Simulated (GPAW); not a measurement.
# Optical spectrum of CdS (Hawleyite), level by level, part 2 of 2

Settings are changed, step by step, from a base run on CdS (Hawleyite).

GPAW 26.7.0; DFT, revPBE, plane-wave PAW (GPAW data sets), scalar-relativistic, RPA, optical limit.

So far, electronic dielectric constant ε∞, mean over x, y and z (by symmetry where fewer were run): step 4 (dielectric function, RPA) 5.62.

**6. Bootstrap kernel with scissors of 1.5 eV (continued)**

Level of this step: DFT, revPBE, plane-wave PAW (GPAW data sets), scalar-relativistic, linear-response TDDFT with the bootstrap kernel, optical limit (GPAW).

The Im ε has structure finer than the step of the table below, so its rows give means over 0.5 eV, whole bins alone (the curve runs from 0 to 19.9 eV). Peaks (eV: height): base run 4.38: 4.74, 6.02: 6.17, 7.73: 5.16; bootstrap kernel with scissors of 1.5 eV 5.42: 6.85, 7.32: 7.04.

The runs together. The Im ε by photon energy; means over each step:

```
photon energy (eV)  base run  bootstrap kernel with scissors of 1.5 eV
               0.5    0.0975                                    0.0291
               1.0     0.466                                    0.0643
               1.5     0.825                                     0.117
               2.0      1.59                                     0.232
               2.5      1.65                                     0.821
               3.0      2.35                                      1.39
               3.5      2.90                                      2.61
               4.0      4.20                                      2.71
               4.5      4.42                                      3.91
               5.0      4.04                                      4.75
               5.5      4.79                                      6.31
               6.0      6.02                                      5.75
               6.5      5.13                                      5.37
               7.0      4.24                                      6.17
               7.5      4.85                                      6.58
               8.0      4.75                                      4.92
               8.5      4.11                                      4.25
               9.0      2.95                                      4.72
               9.5      2.26                                      4.18
              10.0      1.74                                      3.40
              10.5      1.57                                      2.40
              11.0      1.49                                      1.90
              11.5      1.45                                      1.51
              12.0      1.36                                      1.41
              12.5      1.22                                      1.35
              13.0      1.08                                      1.34
              13.5     0.919                                      1.24
              14.0     0.952                                      1.12
              14.5     0.978                                     0.990
              15.0     0.791                                     0.854
              15.5     0.653                                     0.893
              16.0     0.560                                     0.908
              16.5     0.530                                     0.731
              17.0     0.572                                     0.609
              17.5     0.582                                     0.529
              18.0     0.522                                     0.509
              18.5     0.490                                     0.552
              19.0     0.466                                     0.560
              19.5     0.485                                     0.505
```

ε∞ goes from 5.62 to 5.26, at about the same cost with the bands' step included (this step alone took 7.5 s, against 7.8 s). Kernel and scissors change together here, so their effects are mixed.

**7. Fewer bands**

Transitions reach only as high as the empty bands summed, and the bands left out also lower the static response.

This step: DFT, revPBE, plane-wave PAW (GPAW data sets), scalar-relativistic, RPA, optical limit (GPAW 26.7.0).

Contents of df.py:

```python
from gpaw.response.df import DielectricFunction

df = DielectricFunction('full.gpw', frequencies={'type': 'nonlinear', 'domega0': 0.03, 'omega2': 8},
                        ecut=50,
                        eta=0.2,
                        nbands=17,
                        txt='df.txt')
for direction in ['x']:
    df.get_dielectric_function(xc='RPA', direction=direction, filename=f'df_{direction}.csv')
```

Launch:

```sh
OMP_NUM_THREADS=1 python df.py
```

Log:

```text
Using integrator: PointIntegrator
NonLinearFrequencyDescriptor(from 0.000 to 28.364 eV, 384 points)
Nonperiodic BCs:  [False False False]
Using integrator: PointIntegrator
NonLinearFrequencyDescriptor(from 0.000 to 28.364 eV, 384 points)
Nonperiodic BCs:  [False False False]

Calculating chi0 body with:
    Ground state adapter containing:
    Number of spins: 1
    Number of kpoints: 1000
    Number of irreducible kpoints: 47
    Number of completely occupied states: 9
    Number of partially occupied states: 9

    Linear response parametrization:
    q_c: [0.0, 0.0, 0.0]
[...]
Calculating chi0 optical extensions with:
    Ground state adapter containing:
    Number of spins: 1
    Number of kpoints: 1000
    Number of irreducible kpoints: 47
    Number of completely occupied states: 9
    Number of partially occupied states: 9

    Linear response parametrization:
    Number of frequency points: 384
    Planewave cutoff: 50.0
    Number of bands: 17
    Number of planewaves: 51
    Broadening (eta): 0.2
Integrating chi0 head and wings.

Symmetries of q_c:
    Direct symmetries (Uq -> q): 24
    Indirect symmetries (TUq -> q): 24
In total 48 allowed symmetries.

47 groups of equivalent kpoints. 95.3% reduction.

Integral kind: spectral function wings
```

It took 4.9 s on 1 thread of Intel Xeon Platinum 8488C (Sapphire Rapids), shared host; peak memory 0.27 GiB.

Numbers from this step:

```
electronic dielectric constant ε∞, mean over x, y and z (by symmetry where fewer were run) : 5.539
main peak of Im epsilon, first axis                                                        : 6.011 eV
```

The runs together. Table of Im ε by photon energy; read off at these points:

```
photon energy (eV)  base run  fewer bands
              0.00         0            0
              0.50    0.0919       0.0917
              1.00     0.400        0.400
              1.50     0.708        0.707
              2.00      1.82         1.83
              2.50      1.64         1.64
              3.00      2.37         2.36
              3.50      2.89         2.88
              4.00      4.45         4.44
              4.38      4.74         4.72
              4.50      4.47         4.46
              5.00      3.99         3.95
              5.50      4.53         4.47
              6.00      6.16         5.99
              6.50      5.06         4.85
              7.00      4.06         3.82
              7.50      4.82         4.53
              7.73      5.15         4.89
              8.00      4.67         4.49
              8.50      4.14         4.14
              9.00      2.87         2.96
              9.50      2.28         2.37
             10.00      1.71         1.77
             10.50      1.57         1.62
             11.00      1.52         1.57
             11.50      1.44            -
             12.00      1.35            -
             12.50      1.22            -
             13.00      1.08            -
             13.50     0.903            -
             14.00     0.945            -
             14.50     0.997            -
             15.00     0.780            -
             15.50     0.645            -
             16.00     0.559            -
             16.50     0.522            -
             17.00     0.562            -
             17.50     0.582            -
             18.00     0.513            -
             18.50     0.492            -
             19.00     0.465            -
             19.50     0.480            -
```

ε∞ goes from 5.62 to 5.54, at about the same cost with the bands' step included (this step alone took 4.9 s, against 7.8 s).

**8. The ladder**

Times include the step that made the bands; memory is that of the last step alone.

Times are for 1 thread of Intel Xeon Platinum 8488C (Sapphire Rapids), shared host. The runs compared:

```
no.                                       run  electronic dielectric constant ε∞, mean over x, y and z (by symmetry where fewer were run)  time  memory (GiB)
  1                  dielectric function, RPA                                                                                       5.622  62 s          0.28
  2                               ALDA kernel                                                                                       5.884  63 s          0.57
  3  bootstrap kernel with scissors of 1.5 eV                                                                                       5.261  61 s          0.28
  4                               fewer bands                                                                                       5.539  59 s          0.27
```

**9. What came out**

```
electronic dielectric constant ε∞, mean over x, y and z (by symmetry where fewer were run) (RPA) : 5.62
```

In words: ε∞ moves most in “bootstrap kernel with scissors of 1.5 eV” (-6 %), “ALDA kernel” (+5 %) and “fewer bands” (-1 %). On the mesh the gap is 1.26 eV and the least direct gap 1.26 eV. Across the runs of step 8 the electronic dielectric constant ε∞, mean over x, y and z (by symmetry where fewer were run) runs from 5.26 (bootstrap kernel with scissors of 1.5 eV) to 5.88 (ALDA kernel). In the base spectrum excitons and phonon-assisted transitions are missing; revPBE gaps are as a rule too small, which pulls the onset down and ε∞ up. Long-range and bootstrap kernels model the attraction of electron and hole only roughly. In this version of GPAW the matrix elements of the optical limit are incomplete, which can lower ε − 1 by up to a tenth where first-row anions or d states rule, and shift it by more in d metals. In the base run the sum runs over mesh points 0.19 Å⁻¹ apart with no interpolation, so peaks are partly noise of the mesh; over so small a direct gap single mesh points weigh heavily, so ε∞, n and their changes from run to run can be far off. Besides steps told in other documents, this task had 1 run with a known fault of program or setting; those not told in a step above aren't shown.

[Machine, clock and banner lines and Python warnings are left out of the logs.]

[Logs are printed without paths, hosts, clocks, repeated set-up lines and the standing remarks that a program may print on its own settings, such as how far it seeks lower states.]

[Hosts, paths, dates, database ids (printed as entryN), source tags and the programs' standing remarks are cut or masked in the printed files.]
